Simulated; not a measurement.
## What other settings do to the phonons of CsH (Fm-3m)

Which inputs matter for the phonons of CsH (Fm-3m), and which break the run?

Main program and level: unnamed code; DFT PBEsol, scalar-relativistic, plane waves, PseudoDojo norm-conserving pseudopotentials.

The database entry behind the starting cell differs from later determinations by our own check (0.1 to 0.3 % short, probably kX units), so it need not match the best structure at ambient conditions.

## (1) Starting point

Symmetry: Fm-3m, No. 225, cubic system. The conventional cell has a = 6.251 Å, b = 6.251 Å, c = 6.251 Å, α = 90.00°, β = 90.00°, γ = 90.00°. Nearest to Cs lie 6 H at 3.13 Å. Nearest to H lie 6 Cs at 3.13 Å. Farther neighbours are not listed.

## (2) Modes at Γ

The cell comes from relaxations at this level that are not shown. The zone centre comes first: it holds the modes that light can see, as far as symmetry allows. The response to a homogeneous field gives the Born charges and the dielectric tensor, and its change with displacement the Raman tensors.

input.yaml

```yaml
crystal:
  lattice:
    - [0.0, 3.1254059749, 3.1254059749]
    - [3.1254059749, 0.0, 3.1254059749]
    - [3.1254059749, 3.1254059749, 0.0]
  atoms:
    - { symbol: Cs, position: [0.0, 0.0, 0.0] }
    - { symbol: H, position: [0.5, 0.5, 0.5] }
kpoints:
  mp_grid: { grid: [8, 8, 8] }
hamiltonian:
  xc: pbesol
  pseudopotentials: { kind: nc, accuracy: standard }
scf:
  occupations: { method: fixed }
output:
  eigenvalues: true
phonons:
  method: dfpt
  dielectric: true
  rigid_motions: translations
  raman: true
```

Command:

```bash
$ dft run input.yaml --threads 4 --pin off --max-ram 7168MiB --backend cpu --events-out ev --progress --plain --runs-dir out
```

Numbers of over 12 decimals in the logs are rounded to 6 here.

The log of the run:

```text
Engine: dft, aarch64-unknown-linux-gnu
Pseudopotentials: kind: nc
Pseudopotential: Cs, nc, valence charge 9, recommended cutoff 680.284656 eV (normal), Cs.nc.paw (PseudoDojo's, or run here from an input of PseudoDojo's; its table is named by hamiltonian.pseudopotentials.accuracy)
Pseudopotential: H, nc, valence charge 1, recommended cutoff 979.609905 eV (normal), H.nc.paw (PseudoDojo's, or run here from an input of PseudoDojo's; its table is named by hamiltonian.pseudopotentials.accuracy)
Functional definition: PBEsol
  exchange = pbesol_x
  correlation = pbesol_c
Crystal: 2 atoms, lattice volume = 61.059 Å³
Basis set: ecut = 979.609905 eV, 4279 PW (Γ), exchange–correlation on 96×96×96 points (8 copies of the dense FFT grid, shifted against one another)
Bands: 9, of which v1, the nominal top of the filled ones, is band 5 counted from 1 (4 counted from 0)
Symmetry: 48 space group operations
k-points: 59 of 512 (irreducible under 8 space group operations, time reversal used)
Non-local potential: Cs, projectors of the file, l = 0: 2, l = 1: 2, l = 2: 2, l = 3: 2
Non-local potential: H, projectors of the file, l = 0: 2, l = 1: 1
Initial density: superposition of atomic densities (chi_scale 0.1, normalization cell, long waves kept (reshape's long-wave potential 0.00 eV rms))
Initial wavefunctions: pseudopotential atomic-orbital guess
Functional: x = pbesol(κ = 0.804, μ = 0.123457), c = pbesol(β = 0.046)
SCF iter   1: F=—  HF=-652.499516 eV  |F-HF|=—  |Δ(HF+E_count)|=         —  Δρ=3.81e-2  dr2=1.51e0  ethr=3.10e-3  ⟨swp⟩=5.5  Hψ=3642  notcnv=0  defer=103
preconditioner: auto → none  [insulator: Δε(μ)=3.388 eV  Ē_g=11.266 eV  n_scr=14 (ndim 8)  ℏωp=13.4 eV  f_vac=0.000  ε∞_Penn≈2.4]
SCF iter   2: F=—  HF=-651.948209 eV  |F-HF|=—  |Δ(HF+E_count)|=   5.51e-1  Δρ=5.82e-3  dr2=3.70e-2  ethr=3.10e-3  ⟨swp⟩=3.1  Hψ=1321  notcnv=0  defer=109
SCF iter   3: F=—  HF=-651.955005 eV  |F-HF|=—  |Δ(HF+E_count)|=   6.80e-3  Δρ=3.08e-3  dr2=4.91e-3  ethr=3.70e-4  ⟨swp⟩=2.8  Hψ=1320  notcnv=0  defer=113
SCF iter   4: F=—  HF=-651.959699 eV  |F-HF|=—  |Δ(HF+E_count)|=   4.69e-3  Δρ=4.58e-4  dr2=1.63e-4  ethr=4.91e-5  ⟨swp⟩=3.6  Hψ=903  notcnv=0  defer=113
SCF iter   5: F=—  HF=-651.959800 eV  |F-HF|=—  |Δ(HF+E_count)|=   1.01e-4  Δρ=8.01e-5  dr2=3.25e-6  ethr=1.63e-6  ⟨swp⟩=2.1  Hψ=914  notcnv=0  defer=113
SCF iter   6: F=—  HF=-651.959801 eV  |F-HF|=—  |Δ(HF+E_count)|=   1.31e-6  Δρ=1.82e-5  dr2=2.29e-7  ethr=3.25e-8  ⟨swp⟩=2.4  Hψ=892  notcnv=0  defer=111
SCF iter   7: F=—  HF=-651.959784 eV  |F-HF|=—  |Δ(HF+E_count)|=   1.75e-5  Δρ=5.19e-6  dr2=1.35e-8  ethr=2.29e-9  ⟨swp⟩=2.8  Hψ=875  notcnv=0  defer=110
SCF iter   8: F=—  HF=-651.959784 eV  |F-HF|=—  |Δ(HF+E_count)|=   4.16e-9  Δρ=5.95e-7  dr2=2.13e-10  ethr=1.35e-10  ⟨swp⟩=2.4  Hψ=862  notcnv=0  defer=110
SCF iter   9: F=-651.959784 eV  HF=-651.959784 eV  |F-HF|=1.14e-13  |Δ(HF+E_count)|=  1.14e-13  Δρ=2.21e-8  dr2=3.06e-13  ethr=1.00e-12  ⟨swp⟩=14.9  Hψ=6058  notcnv=0
SCF 1 converged in 9 iterations: F = -651.959784 eV  dr2 = 3.06e-13
DFPT response loops at Γ: preconditioner auto → none (the input reference at scf.mixing.eps_inf says where Resta's filter doesn't serve); β = 0.50; Broyden in place of MSR1
── the response to a field inside a basis, on 10×10×10 k-points: an SCF that follows is theirs, and a resumed run solves both again ──
Bands: 6, of which v1, the nominal top of the filled ones, is band 5 counted from 1 (4 counted from 0)
k-points: 110 of 1000 (irreducible under 12 space group operations)
Initial density: handed on by an earlier stage of this run
Initial wavefunctions: pseudopotential atomic-orbital guess (no wavefunctions were taken with the density)
Eigensolver: Dense (110 Hₖ)
SCF iter   1: F=—  HF=-651.959031 eV  |F-HF|=—  |Δ(HF+E_count)|=         —  Δρ=5.15e-5  dr2=2.06e-7  ethr=1.00e-1
preconditioner: auto → none  [insulator: Δε(μ)=2.167 eV  Ē_g=9.654 eV  n_scr=14 (ndim 8)  ℏωp=13.4 eV  f_vac=0.010  ε∞_Penn≈2.9]
SCF iter   2: F=—  HF=-651.959032 eV  |F-HF|=—  |Δ(HF+E_count)|=   1.08e-6  Δρ=2.62e-5  dr2=5.33e-8  ethr=2.06e-9
SCF iter   3: F=-651.959032 eV  HF=-651.959032 eV  |F-HF|=4.29e-11  |Δ(HF+E_count)|=   3.84e-7  Δρ=4.04e-7  dr2=5.57e-11  ethr=5.33e-10
SCF 1 converged in 3 iterations: F = -651.959032 eV  dr2 = 5.57e-11
DFPT response loops at Γ: mixed as the last ones told, above
DFPT response loops at Γ: mixed as the last ones told, above
SCF converged after 9 iterations
Free energy (F): -651.959784 eV
Harris-Foulkes:  -651.959784 eV  (|F-HF|=1.14e-13)
Internal energy: -651.959784 eV  (E = F + TS)
E sigma→0 (E₀):  -651.959784 eV
Fermi energy:    3.747791 eV
--- Per-component energies (eV) ---
  E_band       = -56.340558
  E_kinetic    = 154.784436
  E_local      = -326.921428  (includes V_loc(G=0)·N_el)
  E_nonlocal   = 88.464643
  E_hartree    = 82.851703
  E_xc         = -195.508437
  E_vxc        = -138.371618  (∫ρ·V_xc dr)
  E_ewald      = -455.630701
  E_smearing   = -0.000000  (= −TS)
  E_closure    = -0.000000  (closes the sum)
  Σ components = -651.959784   (vs F -651.959784, Δ=0.00e0)
--- Band table (eV; the first three rows and the last of 59) ---
  k-point 0: bands = ["-17.7353", "-4.1017", "-4.1017", "-4.1017", "1.8411", "8.8798", "8.8798", "8.8798", "9.7695"]
  k-point 1: bands = ["-17.7210", "-4.2738", "-4.1182", "-4.1182", "2.1095", "8.3479", "8.9954", "8.9954", "9.5096"]
  k-point 2: bands = ["-17.6862", "-4.6474", "-4.1575", "-4.1575", "2.7415", "7.2307", "8.9038", "8.9038", "9.6221"]
  k-point 58: bands = ["-17.6040", "-4.7017", "-4.7017", "-4.4829", "2.8966", "7.8450", "7.8450", "8.8656", "12.3054"]
--- Phonons (Γ-DFPT): 2 representative perturbations + reference, on 59 of 512 k-points (Σ response iterations 6) ---
  k mesh reduced under 8 symmetry operations, with k and −k counted as one. Each operation leaves every solved perturbation unchanged. A smaller set is not considered because the run solves the response to a homogeneous field
  ASR residual: 2.063e-5 → 0.000e0 eV/Å²; symmetrization residual: 1.118e-7 eV/Å²
  ASR residual per site (eV/Å²): 2.06e-5 8.50e-6
  Γ frequencies (cm⁻¹): 0.00 0.00 0.00 402.43 402.43 402.43
  ε∞ (high-frequency dielectric tensor):
        3.296817    -0.000000     0.000000
       -0.000000     3.296817     0.000000
        0.000000     0.000000     3.296817
  ε⁰ (static dielectric tensor: ions relaxed, cell fixed):
        9.681251     0.000000    -0.000000
        0.000000     9.681251    -0.000000
       -0.000000    -0.000000     9.681251
  ε⁰ − ε∞ (ionic part):
        6.384433     0.000000    -0.000000
        0.000000     6.384433    -0.000000
       -0.000000    -0.000000     6.384433
  softest optical mode at Γ: 402.43 cm⁻¹; the repairs (sum rule, projections) moved no ω² at Γ by more than (1.57 cm⁻¹)²
  Born effective charges Z* (e; rows j = field, columns β = displacement):
    site 0:
         1.13293    0.00000   -0.00000
         0.00000    1.13293    0.00000
        -0.00000   -0.00000    1.13293
    site 1:
        -1.13293   -0.00000    0.00000
        -0.00000   -1.13293   -0.00000
         0.00000    0.00000   -1.13293
  Z* charge neutrality: 3.417e-4 e pre-enforcement
  solved inside a basis spanned on kpoints, on 10×10×10 k-points: ε∞ is read to err by 7.1e-3, Z* by 9.7e-3 e (field_mesh: kpoints solves on kpoints); Z* is corrected for what the basis lacks
  Raman tensors (in the event stream and the table raman_tensors.tsv): an entry may err by 1.1e-3 Å², one of the second-order susceptibility by 1.9e-19 pm/V (basis, points and sum rule); their sum over the sites missed zero by 8.668e-20 Å² ahead of its enforcement
  optical modes at Γ without the LO–TO term, one row a degenerate level:
      ω (cm⁻¹)  modes    IR ((D/Å)²/amu)  static Raman (Å⁴/amu)  depolarisation
        402.43      3            88.7993                 0.0000               —
  optical modes at Γ + LO–TO along q̂ = [1.0000, 0.0000, 0.0000]:
      ω (cm⁻¹)  modes    IR ((D/Å)²/amu)  static Raman (Å⁴/amu)  depolarisation
        402.43      2            59.1995                 0.0000               —
        689.61      1            29.5998                 0.0000               —
  optical modes at Γ + LO–TO along q̂ = [0.0000, 1.0000, 0.0000]:
      ω (cm⁻¹)  modes    IR ((D/Å)²/amu)  static Raman (Å⁴/amu)  depolarisation
        402.43      2            59.1995                 0.0000               —
        689.61      1            29.5998                 0.0000               —
  optical modes at Γ + LO–TO along q̂ = [0.0000, 0.0000, 1.0000]:
      ω (cm⁻¹)  modes    IR ((D/Å)²/amu)  static Raman (Å⁴/amu)  depolarisation
        402.43      2            59.1995                 0.0000               —
        689.61      1            29.5998                 0.0000               —
```

The job ended after 1.7 min (4 threads of Arm Neoverse V1, shared host; peak memory 1.2 GiB; 6.6 min of CPU time).

The column dr2 measures how far the density is from self-consistency, as an energy; F and HF (Harris–Foulkes) agree once it is small.

This step gave:

```
gap on the k-mesh                                       : 2.066 eV
volume per atom                                         : 30.53 Å³
sum-rule residual before enforcement                    : 2.06e-5 eV/Å²
miss of the charge sum rule                             : 3.42e-4 e
estimated error of the dielectric tensor                : 0.007100
estimated error of the Born charges                     : 0.009696 e
point group                                             : m-3m
highest optical mode at the zone centre (no LO-TO term) : 402.4 cm⁻¹
lowest optical zone-centre mode                         : 402.4 cm⁻¹
mean high-frequency dielectric constant                 : 3.297
largest Born charge (third of the trace)                : 1.133 e
mean static dielectric constant                         : 9.681
top of the zone-centre spectrum with the field          : 689.6 cm⁻¹
```

Without the LO-TO term. Patterns of degenerate modes are one choice out of their space. Modes at Γ, with each element's share of the kinetic energy:

| mode | frequency (cm⁻¹) | symmetry | Cs % | H % |
| --- | --- | --- | --- | --- |
| 1 | 0.0 | acoustic | 99 | 1 |
| 2 | 0.0 | acoustic | 99 | 1 |
| 3 | 0.0 | acoustic | 99 | 1 |
| 4 | 402.4 | T1u | 1 | 99 |
| 5 | 402.4 | T1u | 1 | 99 |
| 6 | 402.4 | T1u | 1 | 99 |

Displacements in mode 6 (402.4 cm⁻¹), the largest set to 1:
```
Cs1  0.00  0.00 -0.01
H2   0.00  0.01  1.00
```

Before it was imposed, the acoustic sum rule was missed by 2.1e-5 eV/Å² and the charge sum rule by 3.4e-4 e. Small misses are needed for a sound result but don't prove that mesh and cutoff are converged. The lowest optical mode is real, 402 cm⁻¹.

## (3) The dispersion

Stability and thermal properties need the whole zone. Linear response on a 4×4×4 q mesh gives force constants as far as a supercell of that size would, and the tensors from the zone-centre run are typed in so that the long-range dipole term is interpolated apart.

input.yaml, the sections that differ from step 2:

```yaml
phonons:
  method: dfpt
  qmesh: [4, 4, 4]
  temperatures: { t_max: 1000, t_step: 50 }
  qpath:
    path:
      - [[0.0, 0.0, 0.0], [0.5, 0.0, 0.5], [0.625, 0.25, 0.625]]
      - [[0.375, 0.375, 0.75], [0.0, 0.0, 0.0], [0.5, 0.5, 0.5], [0.5, 0.25, 0.75], [0.5, 0.0, 0.5]]
    npoints: 10
  non_analytic_term:
    high_frequency_dielectric_tensor: [[3.2968, 0.0, 0.0], [0.0, 3.2968, 0.0], [0.0, 0.0, 3.2968]]
    born_effective_charges:
      - { species: Cs, tensor: [[1.1329, 0.0, 0.0], [0.0, 1.1329, 0.0], [0.0, 0.0, 1.1329]] }
      - { species: H, tensor: [[-1.1329, 0.0, 0.0], [0.0, -1.1329, 0.0], [0.0, 0.0, -1.1329]] }
    source: "zone-centre run at this cell"
# crystal, kpoints, hamiltonian, scf, output: as in step 2
```

The log of the run:

```text
[...]
Crystal: 2 atoms, lattice volume = 61.059 Å³
Basis set: ecut = 979.609905 eV, 4279 PW (Γ), exchange–correlation on 96×96×96 points (8 copies of the dense FFT grid, shifted against one another)
Bands: 9, of which v1, the nominal top of the filled ones, is band 5 counted from 1 (4 counted from 0)
Symmetry: 48 space group operations
k-points: 29 of 512
[...]
SCF iter   1: F=—  HF=-652.499528 eV  |F-HF|=—  |Δ(HF+E_count)|=         —  Δρ=3.81e-2  dr2=1.51e0  ethr=3.10e-3  ⟨swp⟩=5.5  Hψ=1789  notcnv=0  defer=46
[...]
SCF iter   9: F=-651.959784 eV  HF=-651.959784 eV  |F-HF|=2.27e-13  |Δ(HF+E_count)|=  1.23e-11  Δρ=1.90e-8  dr2=2.53e-13  ethr=1.00e-12  ⟨swp⟩=14.7  Hψ=2927  notcnv=0
SCF 1 converged in 9 iterations: F = -651.959784 eV  dr2 = 2.53e-13
NSCF: frozen V_eff on 29 k-points
[...]
DFPT response loops at q = (0, 0, 0) (fractional): preconditioner auto → none (the input reference at scf.mixing.eps_inf says where Resta's filter doesn't serve); β = 0.50; Broyden in place of MSR1
[...]
SCF converged after 9 iterations
Free energy (F): -651.959784 eV
[...]
Internal energy: -651.959784 eV  (E = F + TS)
E sigma→0 (E₀):  -651.959784 eV
Fermi energy:    3.747791 eV
[...]
--- Band table (eV; the first three rows and the last of 29) ---
[...]
--- Phonons (Γ-DFPT): 2 representative perturbations + reference (Σ response iterations 6) ---
  ASR residual: 1.748e-5 → 0.000e0 eV/Å²; symmetrization residual: 1.257e-7 eV/Å²
  ASR residual per site (eV/Å²): 1.75e-5 4.53e-6
  Γ frequencies (cm⁻¹): 0.00 0.00 0.00 402.43 402.43 402.43
--- Phonons (arbitrary-q DFPT): 8 irreducible q on the 4×4×4 mesh ---
  q = [0.0000, 0.0000, 0.0000] (star 1, of the zone-centre solve; hermiticity 4.22e-7, symmetrization 7.45e-15): -0.00 0.00 0.00 402.43 402.43 402.43
  q = [0.0000, 0.0000, 0.2500] (star 8, 2 solved perturbations on 288 of 512 k-point pairs; hermiticity 2.94e-7, symmetrization 2.12e-13, the responses' own estimated error 2.3e-5 eV/Å²): 29.99 29.99 45.46 458.93 458.93 694.59
[...]
q = [0.0000, 0.2500, 0.2500] (star 6, 4 solved perturbations in 528 linear systems a pass and spin channel, the states on 164 of 512 k-point pairs; hermiticity 7.84e-7, symmetrization 1.51e-13, the responses' own estimated error 2.1e-5 eV/Å²): 26.22 26.22 54.99 424.87 424.87 637.03
[...]
sum rule: each row above includes the acoustic sum rule's correction from the zone centre's row sums; it moved no ω² by more than (1.11 cm⁻¹)²
  mesh force constants: q→R imaginary residual 3.39e-18; ASR residual 1.748e-5 → 0.000e0 eV/Å²; symmetrization residual 1.110e-15 eV/Å²
  interpolated dispersion: 63 rows × 6 modes
  density of states and harmonic sums: on the 20×20×20 q-mesh, interpolated from the force constants of a 4×4×4 supercell (with the dipole–dipole term of supplied tensors)
  largest difference from the sums on the solved wave vectors: F 1.47e-2 eV, S 1.88e-5 and C_V 3.98e-6 eV/K
  zero-point energy: 0.104883 eV/cell   skipped modes (ω ≤ 0): 3   left out of the sums: 6.25e-5 of the cell's modes: C_V's classical limit lies that fraction below 3 k_B per atom; for a crystal, a wire or a layer, F and S can be off by more, and a phonons.interpolated_qmesh denser along its periods is the remedy for the sampling
```

The job ended after 2.5 min (4 threads; peak memory 2 GiB).

This step gave:

| Quantity | Value |
| --- | --- |
| sum-rule residual before enforcement | 1.75e-5 eV/Å² |
| lowest frequency on the path | 0 cm⁻¹ |
| highest frequency on the path or at a solved wavevector | 698.9 cm⁻¹ |
| mean frequency | 282 cm⁻¹ |
| Debye temperature (second moment) | 694 K |
| logarithmic mean frequency | 148 cm⁻¹ |
| lowest mode on the q mesh (acoustic modes at Γ apart) | 26.22 cm⁻¹ |
| zero-point energy per atom | 52.44 meV |
| heat capacity at 300 K | 20.05 J/(mol atoms K) |
| vibrational entropy at 300 K | 36.36 J/(mol atoms K) |
| edges of the widest gap between branches, on path and mesh | 64.5, 402.4 cm⁻¹ |

Frequencies (cm⁻¹) solved at each irreducible wavevector; negative means imaginary. Frequencies by wavevector, by row:

| q in reciprocal lattice units | star | mode 1 | mode 2 | mode 3 | mode 4 | mode 5 | mode 6 |
| --- | --- | --- | --- | --- | --- | --- | --- |
| 0 0 0 | 1 | 0 | 0 | 0 | 402.4 | 402.4 | 402.4 |
| 0 0 0.25 | 8 | 30 | 30 | 45.5 | 458.9 | 458.9 | 694.6 |
| 0 0 -0.5 | 4 | 38.4 | 38.4 | 64.5 | 505.5 | 505.5 | 698.9 |
| 0 0.25 0.25 | 6 | 26.2 | 26.2 | 55 | 424.9 | 424.9 | 637 |
| 0 0.25 -0.5 | 24 | 37.8 | 46.4 | 58.6 | 469.7 | 487.8 | 599.2 |
| 0 0.25 -0.25 | 12 | 38.4 | 42.5 | 57.5 | 455.7 | 499.6 | 653.4 |
| 0 -0.5 -0.5 | 3 | 33.9 | 33.9 | 61.1 | 428 | 428 | 488.6 |
| 0.25 -0.5 -0.25 | 6 | 46 | 51.4 | 51.4 | 468.3 | 468.3 | 555.8 |

Symmetry leaves 8 wavevectors to solve. The lowest mode among them, the acoustic zeros apart, lies at q = (0, 0.25, 0.25) and is real, 26.2 cm⁻¹.

(Continued in part 2 of 2.)

[Logs are printed without paths, hosts, clocks, repeated set-up lines and the standing remarks that a program may print on its own settings, such as how far it seeks lower states.]

[Hosts, paths, dates, database ids (printed as entryN), source tags and the programs' standing remarks are cut or masked in the printed files.]
